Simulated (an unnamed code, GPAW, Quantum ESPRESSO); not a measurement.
## The (001) face of ZrSnTe (12-atom slab): surface electronic structure

How far below the vacuum do the levels of the (001) face of ZrSnTe (12-atom slab) lie, and where along the normal do they sit?

What experiments report for this system:
- Band energy, binding energy of the turning point of the alpha2 band along Gamma-X, below Fermi level: 80 meV (ARPES; flux-grown single crystal cleaved in situ, Zr and Te terminated (001) surface; surface-derived band, mainly from the top unit cell; compare with a slab calculation, not bulk). “Emergence of topological bands on the surface of ZrSnTe crystal”, 2016, arxiv:1601.07294.

Method: DFT, LDA, plane-wave PAW, default files, scalar-relativistic, in the first sound run; inputs show where later runs differ, in the unnamed code, Quantum ESPRESSO 7.5 and GPAW 26.7.0.

### Step 1. The starting structure

The structure is tetragonal, space group P4/nmm (No. 129). Conventional cell: a = 4.097 Å, b = 4.097 Å, c = 8.786 Å, α = 90.00°, β = 90.00°, γ = 90.00°. Nearest to Te lie 5 Zr at 3.07 to 3.13 Å. Nearest to Sn lie 4 Sn at 2.90 Å and 4 Zr at 3.09 Å. Nearest to Zr lie 5 Te at 3.07 to 3.13 Å and 4 Sn at 3.09 Å. Farther neighbours and most contacts between anions are not listed.

### Step 2. The crystal that the slab is cut from

The crystal itself, as given and without relaxation, is the reference for what the surface changes.

Input file input.yaml:

```yaml
crystal:
  lattice:
    - [4.09707926, 0.0, 0.0]
    - [0.0, 4.09707926, 0.0]
    - [0.0, 0.0, 8.78583658]
  atoms:
    - { symbol: Te, position: [0.0, 0.5, 0.38058654] }
    - { symbol: Te, position: [0.5, 0.0, 0.61941346] }
    - { symbol: Sn, position: [0.5, 0.5, 0.0] }
    - { symbol: Sn, position: [0.0, 0.0, 0.0] }
    - { symbol: Zr, position: [0.0, 0.5, 0.73643463] }
    - { symbol: Zr, position: [0.5, 0.0, 0.26356537] }
kpoints:
  mp_grid: { grid: [10, 10, 6] }
scf:
  occupations: { method: fermi_dirac, width: 0.05 }
  n_extra_bands: 12
hamiltonian:
  xc: lda
  pseudopotentials: { kind: paw }
output:
  forces: true
  stress: true
  dos:
    projected: true
    de: 0.05
    e_range: [-30, 12]
    nscf_kmesh: { grid: [14, 14, 6] }
```

Launch:

```console
> dft run input.yaml --threads 4 --pin off --max-ram 14336MiB --backend cpu --events-out ev --progress --plain --runs-dir out
```

Numbers of over 12 decimals in the logs are rounded to 6 here.

The log of the run:

```text
scf.n_extra_bands = 12 over 42 filled bands (N_el = 84.0): the run solves 54 bands
Engine: dft, x86_64-unknown-linux-gnu
Pseudopotentials: kind: paw
Pseudopotential: Te, paw, valence charge 16, recommended cutoff 420 eV (normal), Te.paw
Pseudopotential: Sn, paw, valence charge 14, recommended cutoff 420 eV (normal), Sn.paw
Pseudopotential: Zr, paw, valence charge 12, recommended cutoff 420 eV (normal), Zr.paw
Functional definition: SPW92
  exchange = slater_x
  correlation = pw_c
Crystal: 6 atoms, lattice volume = 147.480 Å³
Basis set: ecut = 420 eV, 2901 PW (Γ)
Bands: 54, of which v1, the nominal top of the filled ones, is band 42 counted from 1 (41 counted from 0)
Symmetry: 16 space group operations
Space group: P4/nmm (ITA 129), of the structure as read, at distance tolerance 5.3e-5 Å
k-points: 84 of 600
Non-local potential: Te, projectors of the file, l = 0: 2, l = 1: 2, l = 2: 2, l = 3: 2
Non-local potential: Sn, projectors of the file, l = 0: 2, l = 1: 2, l = 2: 2, l = 3: 2
Non-local potential: Zr, projectors of the file, l = 0: 3, l = 1: 2, l = 2: 2, l = 3: 2
PAW form: soft (Blöchl's): semilocal exchange-correlation on the pseudo side does not see the compensation charge
PAW frozen core: Te, regenerated for the run's functional, and the local potential with it (the file was generated under x = pbe(κ = 0.804, μ = 0.219515), c = pbe(β = 0.066725))
PAW frozen core: Sn, regenerated for the run's functional, and the local potential with it (the file was generated under x = pbe(κ = 0.804, μ = 0.219515), c = pbe(β = 0.066725))
PAW frozen core: Zr, regenerated for the run's functional, and the local potential with it (the file was generated under x = pbe(κ = 0.804, μ = 0.219515), c = pbe(β = 0.066725))
PAW one-centre angular grid: Te, 590 points (default); XC on 64 Gauss nodes
PAW one-centre angular grid: Sn, 590 points (default); XC on 64 Gauss nodes
PAW one-centre angular grid: Zr, 590 points (default); XC on 64 Gauss nodes
Initial density: superposition of atomic densities (neutral atoms: chi_scale 0, normalization atom), corrected by the library's trained network
Initial wavefunctions: pseudopotential atomic-orbital guess
Functional: x = slater, c = lda
SCF iter   1: F=—  HF=-33572.957441 eV  |F-HF|=—  |Δ(HF+E_count)|=         —  Δρ=6.63e-3  dr2=3.67e-2  ethr=1.77e-3  ⟨swp⟩=6.8  Hψ=19565  notcnv=0  defer=10
preconditioner: auto → Kerker (q_TF=auto, 2.484 Å⁻¹)  [metal: Δε(μ)=0.046 eV  Ē_g=7.312 eV  σ=0.050 eV  W_gap=0.22  n_scr=38 (ndim 8)  ℏωp=16.2 eV  f_vac=0.000  D(μ)=1.86/eV (n_scr^D=4)]
SCF iter   2: F=—  HF=-33572.948982 eV  |F-HF|=—  |Δ(HF+E_count)|=   8.46e-3  Δρ=3.40e-3  dr2=1.26e-2  ethr=4.37e-5  ⟨swp⟩=2.0  Hψ=7258  notcnv=0  defer=94
SCF iter   3: F=—  HF=-33572.946964 eV  |F-HF|=—  |Δ(HF+E_count)|=   2.02e-3  Δρ=7.09e-4  dr2=1.79e-3  ethr=1.50e-5  ⟨swp⟩=2.1  Hψ=6458  notcnv=0  defer=94
SCF iter   4: F=—  HF=-33572.946698 eV  |F-HF|=—  |Δ(HF+E_count)|=   2.67e-4  Δρ=1.67e-4  dr2=1.93e-4  ethr=2.13e-6  ⟨swp⟩=2.0  Hψ=4886  notcnv=0  defer=94
SCF iter   5: F=—  HF=-33572.946669 eV  |F-HF|=—  |Δ(HF+E_count)|=   2.92e-5  Δρ=5.68e-5  dr2=2.99e-5  ethr=2.29e-7  ⟨swp⟩=2.3  Hψ=5466  notcnv=0  defer=94
SCF iter   6: F=—  HF=-33572.946666 eV  |F-HF|=—  |Δ(HF+E_count)|=   3.00e-6  Δρ=2.70e-5  dr2=4.13e-6  ethr=3.56e-8  ⟨swp⟩=2.2  Hψ=5588  notcnv=0  defer=94
SCF iter   7: F=—  HF=-33572.946665 eV  |F-HF|=—  |Δ(HF+E_count)|=   8.68e-7  Δρ=6.69e-6  dr2=2.30e-7  ethr=4.91e-9  ⟨swp⟩=2.0  Hψ=5122  notcnv=0  defer=94
SCF iter   8: F=-33572.946665 eV  HF=-33572.946665 eV  |F-HF|=1.38e-9  |Δ(HF+E_count)|=   3.21e-8  Δρ=1.61e-6  dr2=4.64e-9  ethr=1.19e-10  ⟨swp⟩=10.1  Hψ=18011  notcnv=0
SCF 1 converged in 8 iterations: F = -33572.946665 eV  dr2 = 4.64e-9
  greatest PAW one-centre occupation: 0.999 electrons in one spin orbital (limit 2), on the Te atom at site 1 (counted from 0), in its partial waves of l = 2
NSCF: frozen V_eff on 144 k-points
SCF converged after 8 iterations
Free energy (F): -33572.946665 eV
Harris-Foulkes:  -33572.946665 eV  (|F-HF|=1.38e-9)
Internal energy: -33572.931614 eV  (E = F + TS)
E sigma→0 (E₀):  -33572.939139 eV
Entropy (-TS):   -0.015051 eV (-2.508 meV/atom)
Fermi energy:    13.059389 eV
--- Per-component energies (eV) ---
  E_band       = -743.799738
  E_kinetic    = 1408.944098
  E_local      = -4886.321658  (includes V_loc(G=0)·N_el)
  E_nonlocal   = -495.572077
  E_hartree    = 2835.590128
  E_xc         = -1328.457934
  E_vxc        = -790.929364  (∫ρ·V_xc dr)
  E_paw        = -22713.380730  (= ΣΔE_a)
  E_vpaw       = -1651.099734  (= ΣTr[D̂ρ^β])
  E_aug_tail   = -0.000357  (compensation charges beyond the density's cutoff)
  E_ewald      = -8396.681004
  E_core_change = 2.947921  (= ΣΔE_core)
  E_smearing   = -0.015051  (= −TS)
  E_closure    = -0.000000  (closes the sum)
  Σ components = -33572.946665   (vs F -33572.946665, Δ=0.00e0)
--- Forces (eV/Å), atoms counted from 1 ---
  atom   1  Te    -0.00000000     0.00000000     0.01874097
  atom   2  Te     0.00000000     0.00000000    -0.01874097
  atom   3  Sn    -0.00000000     0.00000000     0.00000000
  atom   4  Sn     0.00000000     0.00000000     0.00000000
  atom   5  Zr     0.00000000     0.00000000    -0.01408258
  atom   6  Zr    -0.00000000     0.00000000     0.01408258
  max |Σ_I F_I| component: 0.00e0 eV/Å
--- Stress (GPa, compression-positive) ---
       -5.340421      -0.000000      -0.000000
       -0.000000      -5.340421      -0.000000
       -0.000000      -0.000000      -5.050264
  P = ⅓ Tr σ = -5.2437 GPa (-52.437 kbar)
--- Band table (eV; the first three rows and the last of 84) ---
  k-point 0: bands = [... 38 lower, 11.2249, 11.9049, 11.9049, 12.6194, 13.0376, 13.1898, 13.6267, 13.7035, ... 8 higher]
  k-point 1: bands = [... 38 lower, 11.1760, 11.9136, 11.9136, 12.2855, 13.1307, 13.2629, 13.6273, 13.7029, ... 8 higher]
  k-point 2: bands = [... 38 lower, 11.0856, 11.5321, 11.9304, 11.9304, 13.3195, 13.4504, 13.6286, 13.7014, ... 8 higher]
  k-point 83: bands = [... 38 lower, 10.1958, 10.1958, 10.9858, 10.9858, 14.2307, 14.2307, 14.7594, 14.7594, ... 8 higher]
```

Wall time 22 s (4 threads of Intel Xeon Platinum 8375C at 2.90GHz (Ice Lake), shared host); peak memory 0.9 GiB.

Numbers from this step:

- free energy: -33572.9467 eV
- energy at zero smearing: -33572.9391 eV
- smearing term TS: 0.01505 eV
- Fermi energy: 13.06 eV
- symmetry operations: 16
- pressure: -5.244 GPa
- zero of energy: Fermi level
- share of occupied states in no projected shell: 0.0043 of the occupied states in the window
- DOS at the Fermi level: 0.409 states/eV/cell

The DOS has structure finer than the step of the table below, so its rows give means over 1 eV, whole bins alone (the curve runs from -29.3 to 3.23 eV). Peaks (eV: height): total -27.8: 80, -21.4: 55.9, 1.7: 10.6; Te 5p -5.3: 4.25, -4.4: 1.78, -3.2: 3.68, -2.9: 3.48; Zr 4d -1.6: 2.44, 1.7: 7.58, 2.6: 3.18; Sn 5p -2.5: 1.32, -1.9: 1.78, 1.4: 0.920, 2.7: 0.716; Te 5s -11.4: 7.17.

* holds the states left over by the projection beside any projected weight of its own. Table of DOS by E, zero at the Fermi level; means over each step; 7 of 11 lines; values in states/eV/cell:

| E (eV) | total | Te 5p | Zr 4d | Sn 5p | Te 5s | Sn 5s | Zr 5s |
| --- | --- | --- | --- | --- | --- | --- | --- |
| -28 | 12.0 | 0.0593 | 0.00332 | 0.0685 | 0.00942 | 0.00926 | 0.00458 |
| -27 | 0 | 0 | 0 | 0 | 0 | 0 | 0 |
| -26 | 0 | 0 | 0 | 0 | 0 | 0 | 0 |
| -25 | 0 | 0 | 0 | 0 | 0 | 0 | 0 |
| -24 | 0 | 0 | 0 | 0 | 0 | 0 | 0 |
| -23 | 0 | 0 | 0 | 0 | 0 | 0 | 0 |
| -22 | 2.79 | 3.0e-5 | 0.00159 | 0.00616 | 0 | 0.00481 | 2.9e-4 |
| -21 | 17.2 | 8.0e-4 | 0.0148 | 0.0198 | 1.1e-4 | 0.00555 | 0.00451 |
| -20 | 0 | 0 | 0 | 0 | 0 | 0 | 0 |
| -19 | 0 | 0 | 0 | 0 | 0 | 0 | 0 |
| -18 | 0 | 0 | 0 | 0 | 0 | 0 | 0 |
| -17 | 0 | 0 | 0 | 0 | 0 | 0 | 0 |
| -16 | 0 | 0 | 0 | 0 | 0 | 0 | 0 |
| -15 | 0 | 0 | 0 | 0 | 0 | 0 | 0 |
| -14 | 0 | 0 | 0 | 0 | 0 | 0 | 0 |
| -13 | 0.488 | 0.0126 | 0.00482 | 0.00644 | 0.336 | 0.00460 | 0.121 |
| -12 | 2.10 | 0.0579 | 0.128 | 0.0376 | 1.68 | 0.0266 | 0.149 |
| -11 | 1.47 | 0.0225 | 0.108 | 0.0374 | 1.17 | 0.0640 | 0.0556 |
| -10 | 0.872 | 0.0136 | 0.0510 | 0.139 | 0.0893 | 0.523 | 0.0452 |
| -9 | 0.761 | 0.0127 | 0.0527 | 0.208 | 0.0142 | 0.422 | 0.0430 |
| -8 | 0.787 | 0.0153 | 0.0684 | 0.215 | 0.00455 | 0.444 | 0.0293 |
| -7 | 0.823 | 0.0188 | 0.0912 | 0.183 | 0.00173 | 0.503 | 0.0140 |
| -6 | 0.680 | 0.183 | 0.0861 | 0.151 | 0.00287 | 0.207 | 0.0432 |
| -5 | 3.60 | 2.07 | 0.495 | 0.505 | 0.0657 | 0.170 | 0.253 |
| -4 | 2.92 | 1.48 | 0.503 | 0.576 | 0.0514 | 0.129 | 0.144 |
| -3 | 5.42 | 2.81 | 1.31 | 0.982 | 0.0438 | 0.0813 | 0.0877 |
| -2 | 4.41 | 1.09 | 1.75 | 1.33 | 0.0238 | 0.0759 | 0.0473 |
| -1 | 2.98 | 0.666 | 1.31 | 0.828 | 0.0161 | 0.0619 | 0.0318 |
| 0 | 1.84 | 0.160 | 1.28 | 0.227 | 0.0212 | 0.0621 | 0.0204 |
| 1 | 6.27 | 0.444 | 4.60 | 0.412 | 0.177 | 0.237 | 0.142 |
| 2 | 6.03 | 0.588 | 3.82 | 0.606 | 0.124 | 0.371 | 0.228 |

Maxima picked by a test of local sharpness, so broad peaks and shoulders can be missing; peaks within 0.45 eV of a curve's cut are left out. Valence peaks, by row:

| photon energy (eV) | binding energy (eV) | height (% of the maximum within 13 eV) | main shell | its share (%) |
| --- | --- | --- | --- | --- |
| 21.2 | 7.2 | 5.615 | Zr 4d | 73.5 |
| 21.2 | 5.25 | 47.16 | Te 5p | 49.18 |
| 21.2 | 2.85 | 85.05 | Zr 4d | 63.02 |
| 21.2 | 1.6 | 100 | Zr 4d | 83.35 |
| 21.2 | 0.35 | 35.94 | Zr 4d | 87.95 |
| 100 | 27.75 | 446.5 | Zr 4p | 97.26 |
| 100 | 21.3 | 2441 | Sn 4d | 99.86 |
| 100 | 11.5 | 100 | Te 5s | 84.18 |
| 100 | 10.2 | 26.19 | Sn 5s | 45.73 |
| 100 | 7.25 | 24.22 | Sn 5s | 61.42 |
| 100 | 5.2 | 72.04 | Te 5p | 55.45 |
| 100 | 2.95 | 98.86 | Te 5p | 49.11 |
| 100 | 1.6 | 90.83 | Zr 4d | 57.84 |
| 600 | 27.75 | 479.8 | Zr 4p | 97.85 |
| 600 | 21.3 | 2099 | Sn 4d | 99.84 |
| 600 | 11.5 | 61.01 | Te 5s | 76.09 |
| 600 | 10.2 | 16.87 | Sn 5s | 37.72 |
| 600 | 7.25 | 16.84 | Sn 5s | 46.94 |
| 600 | 5.2 | 63.01 | Te 5p | 52.87 |
| 600 | 2.9 | 96.66 | Zr 4d | 44.96 |
| 600 | 1.6 | 100 | Zr 4d | 68.77 |
| 600 | 0.35 | 35.81 | Zr 4d | 72.82 |
| 1487 | 27.75 | 595.3 | Zr 4p | 98.47 |
| 1487 | 21.3 | 1715 | Sn 4d | 99.76 |
| 1487 | 11.5 | 77.11 | Te 5s | 84.11 |
| 1487 | 10.2 | 20.18 | Sn 5s | 43.69 |
| 1487 | 7.25 | 19.24 | Sn 5s | 56.93 |
| 1487 | 5.2 | 73.24 | Te 5p | 65.32 |
| 1487 | 3 | 100 | Te 5p | 58.87 |
| 1487 | 1.6 | 81.96 | Zr 4d | 47.47 |
| 9252 | 27.75 | 281.4 | Zr 4p | 99.12 |
| 9252 | 21.3 | 235 | Sn 4d | 99.09 |
| 9252 | 11.5 | 100 | Te 5s | 93.97 |
| 9252 | 10.25 | 22.54 | Sn 5s | 54.2 |
| 9252 | 7.25 | 19.53 | Sn 5s | 79.65 |
| 9252 | 5.2 | 52.61 | Te 5p | 70.03 |
| 9252 | 3.05 | 61.38 | Te 5p | 74.25 |
| 9252 | 1.6 | 35.58 | Te 5p | 42.43 |

The spectra weight each projected shell by its atomic cross section (Dirac–Hartree–Slater) and angular factor, for linear light with the analyser at 54.7° from the polarisation. Broadening, on top of any smearing of the DOS itself: a Gaussian of 0.3 eV and a Lorentzian of 0.1 eV plus 0.03 times the binding energy (full widths), Fermi edge at 77 K. Curves are cut 10 eV under the photon energy, above any shell that the free atom's threshold puts out of reach, or at the lower edge of the window: 11.2 eV at 21.2 eV, 29.3 eV at 100 eV, 29.3 eV at 600 eV, 29.3 eV at 1486.7 eV and 29.3 eV at 9251.7 eV. Dipole terms alone, which is rough above 3 keV; no background, satellites or final-state effects.

How the area divides among the shells (%):

| shell | 21.2 eV | 100 eV | 600 eV | 1486.7 eV | 9251.7 eV |
| --- | --- | --- | --- | --- | --- |
| Te 5s | 0.0 | 2.7 | 1.7 | 2.6 | 12.2 |
| Te 5p | 23.8 | 3.2 | 3.0 | 4.7 | 11.8 |
| Sn 5s | 0.0 | 1.6 | 1.0 | 1.5 | 6.8 |
| Sn 5p | 6.9 | 1.2 | 1.1 | 1.8 | 4.1 |
| Sn 4d | 0.0 | 73.5 | 71.0 | 63.2 | 28.0 |
| Zr 4p | 0.0 | 13.9 | 16.9 | 22.9 | 35.5 |
| Zr 4d | 69.1 | 3.5 | 5.1 | 3.1 | 0.8 |

Cross sections used, in Mb an electron:

| shell | 21.2 eV | 100 eV | 600 eV | 1486.7 eV | 9251.7 eV |
| --- | --- | --- | --- | --- | --- |
| Te 5s | 0.034 | 0.042 | 0.0039 | 8.4e-4 | 2.5e-5 |
| Te 5p | 1.4 | 0.020 | 0.0028 | 6.2e-4 | 9.8e-6 |
| Sn 5s | 0.0091 | 0.032 | 0.0029 | 6.1e-4 | 1.8e-5 |
| Sn 5p | 0.64 | 0.012 | 0.0017 | 3.7e-4 | 5.4e-6 |
| Sn 4d | - | 0.20 | 0.029 | 0.0037 | 1.0e-5 |
| Zr 4p | - | 0.067 | 0.012 | 0.0024 | 2.3e-5 |
| Zr 4d | 5.5 | 0.029 | 0.0064 | 5.6e-4 | 8.7e-7 |

At this lattice the functional leaves a pressure of -5.2 GPa, which narrows the bands against the functional's own equilibrium. At the Fermi level the DOS is 0.41 states/eV a cell, and on the broadened curves Zr 4d holds 70 % of the total there.

(Continued in part 2 of 10.)

[Logs are printed without paths, hosts, clocks, repeated set-up lines and the standing remarks that a program may print on its own settings, such as how far it seeks lower states.]

[Hosts, paths, dates, database ids (printed as entryN), source tags and the programs' standing remarks are cut or masked in the printed files.]

[Maps of the electrostatic potential energy from the unnamed code leave out the sawtooth potential of an applied field or a dipole correction, so their vacuum need not be flat; work functions include it.]
